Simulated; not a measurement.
# Preparing Al2GaN3 (Cm) as a host crystal, part 2 of 3

Before any defect goes in: Al2GaN3 (Cm) at rest, and how it screens a charge.

Plane-wave PAW DFT, LDA; relaxation of the host's cell and atoms; PAW set soft_1 (the session's first sound run).

So far: The structure; Host cell relaxation.

**3. Dielectric tensors of the host**

The response to a uniform electric field gives the electronic dielectric tensor.

This step: plane-wave PAW DFPT, PBEsol; dielectric tensors, Born charges and zone-centre modes of the host; PAW set soft_1.

File eps/input.yaml:

```yaml
crystal:
  lattice:
    - [5.6950151648, -1.5545707853, 0.0003690738]
    - [5.6950151648, 1.5545707853, 0.0003690738]
    - [-1.8809690066, 0.0, 7.1142690145]
  atoms:
    - { symbol: Al, position: [0.0557840382, 0.0557840382, 0.6107810794] }
    - { symbol: Al, position: [0.1110974511, 0.1110974511, 0.2232444206] }
    - { symbol: Al, position: [0.7768897497, 0.7768897497, 0.5554586035] }
    - { symbol: Al, position: [0.4459318238, 0.4459318238, 0.8870141081] }
    - { symbol: Ga, position: [0.7229539869, 0.7229539869, 0.9424249411] }
    - { symbol: Ga, position: [0.3903470207, 0.3903470207, 0.2781477121] }
    - { symbol: "N", position: [0.8522657262, 0.8522657262, 0.815104131] }
    - { symbol: "N", position: [0.5182520746, 0.5182520746, 0.1476827753] }
    - { symbol: "N", position: [0.1816691984, 0.1816691984, 0.4849451685] }
    - { symbol: "N", position: [0.235691453, 0.235691453, 0.0981599478] }
    - { symbol: "N", position: [0.9046620246, 0.9046620246, 0.4349965833] }
    - { symbol: "N", position: [0.5690904527, 0.5690904527, 0.7572395393] }
basis:
  ecutwfc: 420
hamiltonian:
  xc: pbesol
  pseudopotentials: { kind: paw, paw: { folder: soft_1 }, xc_functional: pbe }
kpoints:
  mp_grid: { grid: [8, 8, 4] }
scf:
  occupations: { method: fixed }
  max_iter: 100
phonons:
  method: dfpt
  dielectric: true
  rigid_motions: translations
```

Command:

```sh
$ dft run input.yaml --threads 8 --pin off --max-ram 15073MiB --backend cpu --events-out ev --progress --plain --runs-dir out
```

Numbers of over 12 decimals in the logs are rounded to 6 here.

The program printed:

```text
[...]
Crystal: 12 atoms, lattice volume = 125.972 Å³
Basis set: ecut = 420 eV, 2481 PW (Γ), exchange–correlation on 80×80×100 points (8 copies of the dense FFT grid, shifted against one another)
Bands: 46, of which v1, the nominal top of the filled ones, is band 34 counted from 1 (33 counted from 0)
Symmetry: 2 space group operations
k-points: 132 of 256 (irreducible under 1 space group operation, time reversal used)
[...]
SCF iter   1: F=—  HF=-11876.137802 eV  |F-HF|=—  |Δ(HF+E_count)|=         —  Δρ=1.27e-1  dr2=2.11e1  ethr=3.10e-3  ⟨swp⟩=4.5  Hψ=20376  notcnv=0  defer=1125
[...]
SCF iter  13: F=-11869.429809 eV  HF=-11869.429809 eV  |F-HF|=4.73e-11  |Δ(HF+E_count)|=  4.37e-11  Δρ=2.30e-7  dr2=6.55e-11  ethr=1.00e-12  ⟨swp⟩=14.8  Hψ=37961  notcnv=0
SCF 1 converged in 13 iterations: F = -11869.429809 eV  dr2 = 6.55e-11
[...]
NSCF: frozen V_eff on 3 k-points
DFPT response loops at Γ: preconditioner auto → Resta (q_TF=auto, 2.462 Å⁻¹)  ε∞=4.2 (no band partly filled); β = 1.00, the filter's whole step (`scf.mixing.beta` (0.50) is not read by the response loops at its default; [...]
── the response to a field inside a basis, on 8×8×4 k-points: an SCF that follows is theirs, and a resumed run solves both again ──
Bands: 35, of which v1, the nominal top of the filled ones, is band 34 counted from 1 (33 counted from 0)
k-points: 72 of 256 (time reversal used)
[...]
Eigensolver: Dense (72 Hₖ)
SCF iter   1: F=—  HF=-11869.224159 eV  |F-HF|=—  |Δ(HF+E_count)|=         —  Δρ=6.50e-4  dr2=1.41e-4  ethr=1.00e-1
[...]
SCF iter   5: F=-11869.224225 eV  HF=-11869.224225 eV  |F-HF|=4.02e-8  |Δ(HF+E_count)|=   1.68e-7  Δρ=7.28e-6  dr2=6.95e-8  ethr=4.26e-10
SCF 1 converged in 5 iterations: F = -11869.224225 eV  dr2 = 6.95e-8
[...]
WARN: field response: ε∞ stands inside a basis, on 8×8×4 points; [...]
SCF converged after 13 iterations
Free energy (F): -11869.429809 eV
[...]
Internal energy: -11869.429809 eV  (E = F + TS)
E sigma→0 (E₀):  -11869.429809 eV
Fermi energy:    8.231971 eV
[...]
--- Band table (eV; the first three rows and the last of 132) ---
[...]
[... further k-points left out ...]
--- Phonons (Γ-DFPT): 36 representative perturbations + reference, on 132 of 256 k-points (Σ response iterations 129) ---
  k mesh reduced under 1 symmetry operation, with k and −k counted as one. Each operation leaves every solved perturbation unchanged. A smaller set is not considered because the run solves the response to a homogeneous field
  ASR residual: 3.311e-4 → 0.000e0 eV/Å²; symmetrization residual: 1.478e-5 eV/Å²
  ASR residual per site (eV/Å²): 2.23e-5 1.65e-4 1.77e-5 1.43e-4 3.62e-5 1.00e-4 4.25e-5 1.90e-4 9.27e-5 2.49e-4 3.31e-4 1.16e-4
  Γ frequencies (cm⁻¹): 0.00 0.00 0.00 156.30 167.59 175.31 185.35 206.66 228.94 248.41 265.59 279.85 300.39 385.65 435.85 448.84 451.20 503.81 593.11 610.65 612.14 616.87 620.03 658.94 661.65 667.91 673.11 676.52 678.58 688.33 691.71 722.51 725.12 744.28 [...]
  ε∞ (high-frequency dielectric tensor):
        4.981744     0.000000    -0.082346
        0.000000     4.830379     0.000000
       -0.082346     0.000000     4.866783
  ε⁰ (static dielectric tensor: ions relaxed, cell fixed):
        9.474155     0.000000    -0.505082
        0.000000     8.517618     0.000000
       -0.505082     0.000000     8.803380
  ε⁰ − ε∞ (ionic part):
        4.492411     0.000000    -0.422736
        0.000000     3.687239     0.000000
       -0.422736     0.000000     3.936597
  softest optical mode at Γ: 156.30 cm⁻¹; the repairs (sum rule, projections) moved no ω² at Γ by more than (4.13 cm⁻¹)²
  Born effective charges Z* (e; rows j = field, columns β = displacement):
    site 0:
         2.59540    0.00000   -0.02660
         0.00000    2.50494    0.00000
        -0.01509    0.00000    2.71394
    site 1:
         2.76621    0.00000   -0.03583
        -0.00000    2.49887    0.00000
        -0.17167    0.00000    2.49760
    site 2:
         2.67824   -0.00000   -0.14841
        -0.00000    2.51265    0.00000
        -0.16472    0.00000    2.69056
    site 3:
         2.71169   -0.00000   -0.13916
         0.00000    2.53408    0.00000
         0.00886    0.00000    2.53661
    site 4:
         2.61687    0.00000    0.01893
         0.00000    2.59237    0.00000
        -0.09706    0.00000    2.51046
    site 5:
         2.58222    0.00000   -0.03776
         0.00000    2.59950    0.00000
         0.06320    0.00000    2.52322
    site 6:
        -2.70582    0.00000    0.12713
         0.00000   -2.46198   -0.00000
         0.07928   -0.00000   -2.54503
    site 7:
        -2.67985    0.00000    0.09852
         0.00000   -2.47004   -0.00000
         0.09454   -0.00000   -2.48294
    site 8:
        -2.59630   -0.00000    0.05782
         0.00000   -2.51534   -0.00000
         0.10679   -0.00000   -2.58642
    site 9:
        -2.64279   -0.00000    0.01883
        -0.00000   -2.62406   -0.00000
         0.05843   -0.00000   -2.53318
    site 10:
        -2.57610    0.00000    0.06400
[...]
site 11:
[...]
Z* charge neutrality: 6.690e-3 e pre-enforcement
  solved inside a basis spanned on kpoints, on 8×8×4 k-points, its susceptibility summed on 14×14×6: ε∞ is read to err by 2.4e-2, Z* by 2.3e-2 e (field_mesh: kpoints solves on kpoints); Z* is corrected for what the basis lacks
  optical modes at Γ without the LO–TO term, one row a degenerate level:
      ω (cm⁻¹)  modes    IR ((D/Å)²/amu)
[...]
optical modes at Γ + LO–TO along q̂ = [1.0000, 0.0000, 0.0000]:
      ω (cm⁻¹)  modes    IR ((D/Å)²/amu)
[...]
optical modes at Γ + LO–TO along q̂ = [0.0000, 1.0000, 0.0000]:
      ω (cm⁻¹)  modes    IR ((D/Å)²/amu)
[...]
optical modes at Γ + LO–TO along q̂ = [0.0000, 0.0000, 1.0000]:
      ω (cm⁻¹)  modes    IR ((D/Å)²/amu)
[...]
661.65      1            12.7977
        673.11      1            17.3983
        676.52      1             1.3565
        678.57      1             0.8261
        688.01      1             1.7781
        691.71      1            20.8010
        722.45      1             0.4134
        724.49      1             1.3657
        739.64      1             1.4203
        774.23      1             0.1550
        785.94      1             2.4240
        866.27      1            88.0226
```

Wall time 7.8 min (8 threads of Arm Neoverse V2, shared host); peak memory 3.4 GiB; 59 min of CPU time.

The column dr2 measures how far the density is from self-consistency, as an energy; F and HF (Harris–Foulkes) agree once it is small.

Electronic dielectric tensor:

```
 4.98  0.00 -0.08
 0.00  4.83  0.00
-0.08  0.00  4.87
```

Static dielectric tensor:

```
 9.47  0.00 -0.51
 0.00  8.52  0.00
-0.51  0.00  8.80
```

The principal values of the electronic dielectric tensor are 4.82, 4.83 and 5.02. The principal values of the static dielectric tensor are 8.52, 8.53 and 9.75.

**4. Primitive cell on a dense mesh**

A dense mesh gives the host's converged energy, against which the supercell's sampling is tested.

This step: plane-wave PAW DFT, LDA; single point of the host's primitive cell on a dense mesh; PAW set soft_1.

dense/input.yaml, as its differences from eps/input.yaml of step 3:

```diff
@@ -20,13 +20,10 @@
   ecutwfc: 420
+  xc_grid: 2
 hamiltonian:
-  xc: pbesol
+  xc: lda
   pseudopotentials: { kind: paw, paw: { folder: soft_1 }, xc_functional: pbe }
 kpoints:
-  mp_grid: { grid: [8, 8, 4] }
+  mp_grid: { grid: [9, 9, 4] }
 scf:
-  occupations: { method: fixed }
-  max_iter: 100
-phonons:
-  method: dfpt
-  dielectric: true
-  rigid_motions: translations
+  occupations: { method: fermi_dirac, width: 0.01 }
+  max_iter: 80
```

The program printed:

```text
[...]
Crystal: 12 atoms, lattice volume = 125.972 Å³
Basis set: ecut = 420 eV, 2481 PW (Γ), exchange–correlation on 80×80×100 points (8 copies of the dense FFT grid, shifted against one another)
Bands: 46, of which v1, the nominal top of the filled ones, is band 34 counted from 1 (33 counted from 0)
Symmetry: 2 space group operations
[...]
k-points: 95 of 324 (time reversal used)
[...]
SCF iter   1: F=—  HF=-11730.816352 eV  |F-HF|=—  |Δ(HF+E_count)|=         —  Δρ=1.29e-1  dr2=2.18e1  ethr=3.10e-3  ⟨swp⟩=6.0  Hψ=17554  notcnv=0  defer=45
[...]
SCF iter  10: F=-11723.556858 eV  HF=-11723.556858 eV  |F-HF|=4.39e-8  |Δ(HF+E_count)|=   8.62e-9  Δρ=6.48e-6  dr2=5.52e-8  ethr=1.85e-10  ⟨swp⟩=2.0  Hψ=7695  notcnv=0
SCF 1 converged in 10 iterations: F = -11723.556858 eV  dr2 = 5.52e-8
[...]
SCF converged after 10 iterations
Free energy (F): -11723.556858 eV
[...]
Internal energy: -11723.556858 eV  (E = F + TS)
E sigma→0 (E₀):  -11723.556858 eV
Fermi energy:    9.792358 eV
[...]
```

It took 5.3 s on 8 threads; peak memory 0.75 GiB.

**5. Self-consistent run**

This step: plane-wave PAW DFT, LDA; single point of the defect-free supercell, a test of its k-points; PAW set soft_1.

System of this step: Al2GaN3 (Cm). It takes space group Cm (No. 8, monoclinic). The conventional cell has a = 11.390 Å, b = 3.109 Å, c = 7.359 Å, α = 90.00°, β = 104.81°, γ = 90.00°. Nearest to Al lie 4 N at 1.87 to 1.90 Å. Al has 4 N at 1.88 to 1.89 Å nearest. Nearest to Al lie 4 N at 1.88 to 1.89 Å. Nearest to Ga lie 4 N at 1.91 to 1.94 Å. Nearest to Ga lie 4 N at 1.91 to 1.94 Å. Farther neighbours and most contacts between anions are not listed.

File pristine.sampling/input.yaml:

```yaml
crystal:
  lattice:
    - [0.0, -6.2182831411, 0.0]
    - [-5.6950151648, 1.5545707853, -0.0003690738]
    - [1.8809690066, 0.0, -7.1142690145]
  atoms:
    - { symbol: Al, position: [0.4721079809, 0.8884319235, 0.3892189206] }
    - { symbol: Al, position: [0.4444512744, 0.7778050979, 0.7767555794] }
    - { symbol: Al, position: [0.1115551252, 0.4462205005, 0.4445413965] }
    - { symbol: Al, position: [0.2770340881, 0.1081363524, 0.1129858919] }
    - { symbol: Ga, position: [0.1385230066, 0.5540920261, 0.0575750589] }
    - { symbol: Ga, position: [0.3048264896, 0.2193059586, 0.7218522879] }
    - { symbol: "N", position: [0.0738671369, 0.2954685476, 0.184895869] }
    - { symbol: "N", position: [0.2408739627, 0.9634958508, 0.8523172247] }
    - { symbol: "N", position: [0.4091654008, 0.6366616031, 0.5150548315] }
    - { symbol: "N", position: [0.3821542735, 0.528617094, 0.9018400522] }
    - { symbol: "N", position: [0.0476689877, 0.1906759508, 0.5650034167] }
    - { symbol: "N", position: [0.2154547736, 0.8618190946, 0.2427604607] }
    - { symbol: Al, position: [0.9721079809, 0.8884319235, 0.3892189206] }
    - { symbol: Al, position: [0.9444512744, 0.7778050979, 0.7767555794] }
    - { symbol: Al, position: [0.6115551252, 0.4462205005, 0.4445413965] }
    - { symbol: Al, position: [0.7770340881, 0.1081363524, 0.1129858919] }
    - { symbol: Ga, position: [0.6385230066, 0.5540920261, 0.0575750589] }
    - { symbol: Ga, position: [0.8048264896, 0.2193059586, 0.7218522879] }
    - { symbol: "N", position: [0.5738671369, 0.2954685476, 0.184895869] }
    - { symbol: "N", position: [0.7408739627, 0.9634958508, 0.8523172247] }
    - { symbol: "N", position: [0.9091654008, 0.6366616031, 0.5150548315] }
    - { symbol: "N", position: [0.8821542735, 0.528617094, 0.9018400522] }
    - { symbol: "N", position: [0.5476689877, 0.1906759508, 0.5650034167] }
    - { symbol: "N", position: [0.7154547736, 0.8618190946, 0.2427604607] }
basis:
  ecutwfc: 420
  xc_grid: 2
hamiltonian:
  xc: lda
  pseudopotentials: { kind: paw, paw: { folder: soft_1 }, xc_functional: pbe }
kpoints:
  mp_grid: { grid: [1, 1, 1], shift: [0.25, 0.25, 0.25] }
scf:
  occupations: { method: fermi_dirac, width: 0.01 }
  max_iter: 80
```

The program printed:

```text
[...]
Crystal: 24 atoms, lattice volume = 251.943 Å³
Basis set: ecut = 420 eV, 4951 PW (Γ), exchange–correlation on 90×80×100 points (8 copies of the dense FFT grid, shifted against one another)
Bands: 92, of which v1, the nominal top of the filled ones, is band 68 counted from 1 (67 counted from 0)
Symmetry: 2 space group operations
[...]
k-points: 1
[...]
SCF iter   1: F=—  HF=-23461.680202 eV  |F-HF|=—  |Δ(HF+E_count)|=         —  Δρ=1.29e-1  dr2=4.36e1  ethr=3.10e-3  ⟨swp⟩=6.0  Hψ=347  notcnv=0  defer=1
[...]
SCF iter  10: F=-23447.132044 eV  HF=-23447.132044 eV  |F-HF|=9.10e-8  |Δ(HF+E_count)|=   2.02e-8  Δρ=6.53e-6  dr2=1.14e-7  ethr=1.85e-10  ⟨swp⟩=2.0  Hψ=151  notcnv=0
SCF 1 converged in 10 iterations: F = -23447.132044 eV  dr2 = 1.14e-7
[...]
SCF converged after 10 iterations
Free energy (F): -23447.132044 eV
[...]
Internal energy: -23447.132044 eV  (E = F + TS)
E sigma→0 (E₀):  -23447.132044 eV
Fermi energy:    10.243832 eV
[...]
```

The job ended after 0.63 s (8 threads; peak memory 0.37 GiB; 3.5 s of CPU time).

Numbers from this step:

| Item | Value |
| --- | --- |
| energy over dense mesh | -7.64e-4 eV/atom |

**6. Defect free supercell relaxed from its symmetric sites**

This cell, the one that will hold the defects, is built from the relaxed host. Its coarser k-points can move the atoms a little, so it is relaxed from the symmetric sites, as the reference for the test of stability.

This step: plane-wave PAW DFT, LDA; relaxation of the defect-free supercell from its symmetric sites; PAW set soft_1.

pristine.symmetric/input.yaml, as its differences from pristine.sampling/input.yaml of step 5:

```diff
@@ -41 +41,12 @@
   max_iter: 80
+output:
+  forces: true
+relax:
+  f_tol: 0.01
+  max_steps: 60
+  escape_saddle: false
+checkpoint:
+  write: "../pristine.symmetric.run"
+  compress: false
+  write_wavefunctions: false
+  write_every: 100000
```

The program printed:

```text
[...]
Crystal: 24 atoms, lattice volume = 251.943 Å³
Basis set: ecut = 420 eV, 4951 PW (Γ), exchange–correlation on 90×80×100 points (8 copies of the dense FFT grid, shifted against one another)
Bands: 92, of which v1, the nominal top of the filled ones, is band 68 counted from 1 (67 counted from 0)
Symmetry: 2 space group operations
[...]
k-points: 1
[...]
SCF iter   1: F=—  HF=-23461.680202 eV  |F-HF|=—  |Δ(HF+E_count)|=         —  Δρ=1.29e-1  dr2=4.36e1  ethr=3.10e-3  ⟨swp⟩=6.0  Hψ=347  notcnv=0  defer=1
[...]
SCF iter   9: F=-23447.132044 eV  HF=-23447.132044 eV  |F-HF|=1.03e-7  |Δ(HF+E_count)|=   3.82e-7  Δρ=1.35e-5  dr2=4.65e-7  ethr=1.84e-9  ⟨swp⟩=4.0  Hψ=267  notcnv=0
SCF 1 converged in 9 iterations: F = -23447.132044 eV  dr2 = 4.65e-7
[...]
relax step   1: F+E_penalty+E_count = -23447.13204425 eV  Δ(F+E_penalty+E_count) = +0.000e0 eV  max|allowed force component| = 6.082e-2 eV/Å  Δτ_max = 0.0000 Å  (9 SCF iters, dr2 threshold 2.50e-6 eV, accepted)
[...]
relax step   2: F+E_penalty+E_count = -23447.13349539 eV  Δ(F+E_penalty+E_count) = -1.451e-3 eV  max|allowed force component| = 3.699e-2 eV/Å  Δτ_max = 0.0041 Å  (5 SCF iters, dr2 threshold 2.31e-7 eV, accepted)
SCF iter   1: F=—  HF=-23447.134239 eV  |F-HF|=—  |Δ(HF+E_count)|=         —  Δρ=5.02e-4  dr2=4.02e-4  ethr=2.19e-6  ⟨swp⟩=3.0  Hψ=194  notcnv=0  defer=17
[...]
SCF iter   5: F=-23447.134081 eV  HF=-23447.134081 eV  |F-HF|=5.03e-9  |Δ(HF+E_count)|=   1.92e-7  Δρ=2.68e-6  dr2=1.37e-8  ethr=7.35e-11  ⟨swp⟩=2.0  Hψ=307  notcnv=0
SCF 3 converged in 5 iterations: F = -23447.134081 eV  dr2 = 1.37e-8
relax step   3: F+E_penalty+E_count = -23447.13408097 eV  Δ(F+E_penalty+E_count) = -5.856e-4 eV  max|allowed force component| = 5.885e-3 eV/Å  Δτ_max = 0.0031 Å  (5 SCF iters, accepted)
SCF converged after 5 iterations
Free energy (F): -23447.134081 eV
[...]
Internal energy: -23447.134081 eV  (E = F + TS)
E sigma→0 (E₀):  -23447.134081 eV
Fermi energy:    10.241898 eV
[...]
--- Forces (eV/Å), atoms counted from 1 ---
  atom   1  Al     0.00422782    -0.00124251    -0.00019971
  atom   2  Al     0.00517331     0.00255704     0.00124003
  atom   3  Al     0.00114995     0.00353621     0.00218777
  atom   4  Al     0.00357285     0.00384717     0.00025137
  atom   5  Ga     0.00588485     0.00459385    -0.00288529
  atom   6  Ga     0.00435841    -0.00214000    -0.00365938
  atom   7  N     -0.00454340    -0.00351999     0.00069646
  atom   8  N     -0.00578236    -0.00255843     0.00322906
  atom   9  N     -0.00428242    -0.00206623    -0.00087756
  atom  10  N     -0.00398461    -0.00309849    -0.00081634
  atom  11  N     -0.00043205     0.00160126     0.00186968
  atom  12  N     -0.00533987    -0.00152975    -0.00099403
  atom  13  Al     0.00422782    -0.00124251    -0.00019971
  atom  14  Al     0.00517331     0.00255704     0.00124003
  atom  15  Al     0.00114995     0.00353621     0.00218777
  atom  16  Al     0.00357285     0.00384717     0.00025137
  atom  17  Ga     0.00588485     0.00459385    -0.00288529
  atom  18  Ga     0.00435841    -0.00214000    -0.00365938
  atom  19  N     -0.00454340    -0.00351999     0.00069646
  atom  20  N     -0.00578236    -0.00255843     0.00322906
  atom  21  N     -0.00428242    -0.00206623    -0.00087756
  atom  22  N     -0.00398461    -0.00309849    -0.00081634
  atom  23  N     -0.00043205     0.00160126     0.00186968
  atom  24  N     -0.00533987    -0.00152975    -0.00099403
  max |Σ_I F_I| component: 8.41e-5 eV/Å
--- Relaxed structure (3 steps of the walk, 3 accepted, 0 SCFs on fresh bases) ---
  F+E_penalty+E_count = -23447.13408097 eV   max|allowed force component| = 5.885e-3 eV/Å
  atoms:
    - { symbol: Al, position: [0.471523, 0.887790, 0.388787] }
    - { symbol: Al, position: [0.444642, 0.777914, 0.777194] }
    - { symbol: Al, position: [0.111317, 0.446353, 0.444952] }
    - { symbol: Al, position: [0.277233, 0.108587, 0.113369] }
    - { symbol: Ga, position: [0.139037, 0.553783, 0.057216] }
    - { symbol: Ga, position: [0.304097, 0.218624, 0.721454] }
    - { symbol: N, position: [0.074702, 0.296376, 0.185331] }
    - { symbol: N, position: [0.241430, 0.963999, 0.852811] }
    - { symbol: N, position: [0.409389, 0.637139, 0.515516] }
    - { symbol: N, position: [0.382953, 0.528136, 0.901425] }
    - { symbol: N, position: [0.046780, 0.190295, 0.564607] }
    - { symbol: N, position: [0.214580, 0.861732, 0.242139] }
    - { symbol: Al, position: [0.971523, 0.887790, 0.388787] }
    - { symbol: Al, position: [0.944642, 0.777914, 0.777194] }
    - { symbol: Al, position: [0.611317, 0.446353, 0.444952] }
    - { symbol: Al, position: [0.777233, 0.108587, 0.113369] }
    - { symbol: Ga, position: [0.639037, 0.553783, 0.057216] }
    - { symbol: Ga, position: [0.804097, 0.218624, 0.721454] }
    - { symbol: N, position: [0.574702, 0.296376, 0.185331] }
    - { symbol: N, position: [0.741430, 0.963999, 0.852811] }
    - { symbol: N, position: [0.909389, 0.637139, 0.515516] }
    - { symbol: N, position: [0.882953, 0.528136, 0.901425] }
    - { symbol: N, position: [0.546780, 0.190295, 0.564607] }
    - { symbol: N, position: [0.714580, 0.861732, 0.242139] }
```

Elapsed: 1.4 s, on 8 threads; peak memory 0.4 GiB.

Step by step:

```csv
step,energy less that of the first step (eV),largest force component (eV/Å)
1,0.0000,0.0608
2,-0.0015,0.0370
3,-0.0020,0.0059
```

The run keeps the 2 symmetry operations that it works with, so distortions that break them were not tested.

The relaxed structure:

```xyz
24
Lattice="0.0000 -6.2183 0.0000 -5.6950 1.5546 -0.0004 1.8810 0.0000 -7.1143" Properties=species:S:1:pos:R:3 pbc="T T T"
Al   -4.3247   -1.5519   -2.7663
Al   -2.9684   -1.5556   -5.5295
Al   -1.7050    0.0017   -3.1657
Al   -0.4052   -1.5551   -0.8066
Ga   -3.0462   -0.0037   -0.4073
Ga    0.1120   -1.5511   -5.1327
N    -1.3393   -0.0038   -1.3186
N    -3.8859   -0.0027   -6.0675
N    -2.6588   -1.5552   -3.6678
N    -1.3122   -1.5603   -6.4132
N    -0.0217    0.0049   -4.0168
N    -4.4521    0.0053   -1.7230
Al   -4.3247   -4.6611   -2.7663
Al   -2.9684   -4.6647   -5.5295
Al   -1.7050   -3.1075   -3.1657
Al   -0.4052   -4.6642   -0.8066
Ga   -3.0462   -3.1128   -0.4073
Ga    0.1120   -4.6602   -5.1327
N    -1.3393   -3.1129   -1.3186
N    -3.8859   -3.1118   -6.0675
N    -2.6588   -4.6644   -3.6678
N    -1.3122   -4.6694   -6.4132
N    -0.0217   -3.1042   -4.0168
N    -4.4521   -3.1038   -1.7230
```

First to last step the energy falls by 0.002 eV; the largest move, 0.007 Å, is that of N24 and 1 other atom alike.

[end of part 2 of 3]

[Logs are printed without paths, hosts, clocks, repeated set-up lines and the standing remarks that a program may print on its own settings, such as how far it seeks lower states.]

[Hosts, paths, dates, database ids (printed as entryN), source tags and the programs' standing remarks are cut or masked in the printed files.]

[Runs of the host that timed out are not shown.]

[For some hosts the program warned that the k-mesh of the response run may be too coarse for force constants and the static dielectric constant; such warnings are not always shown.]
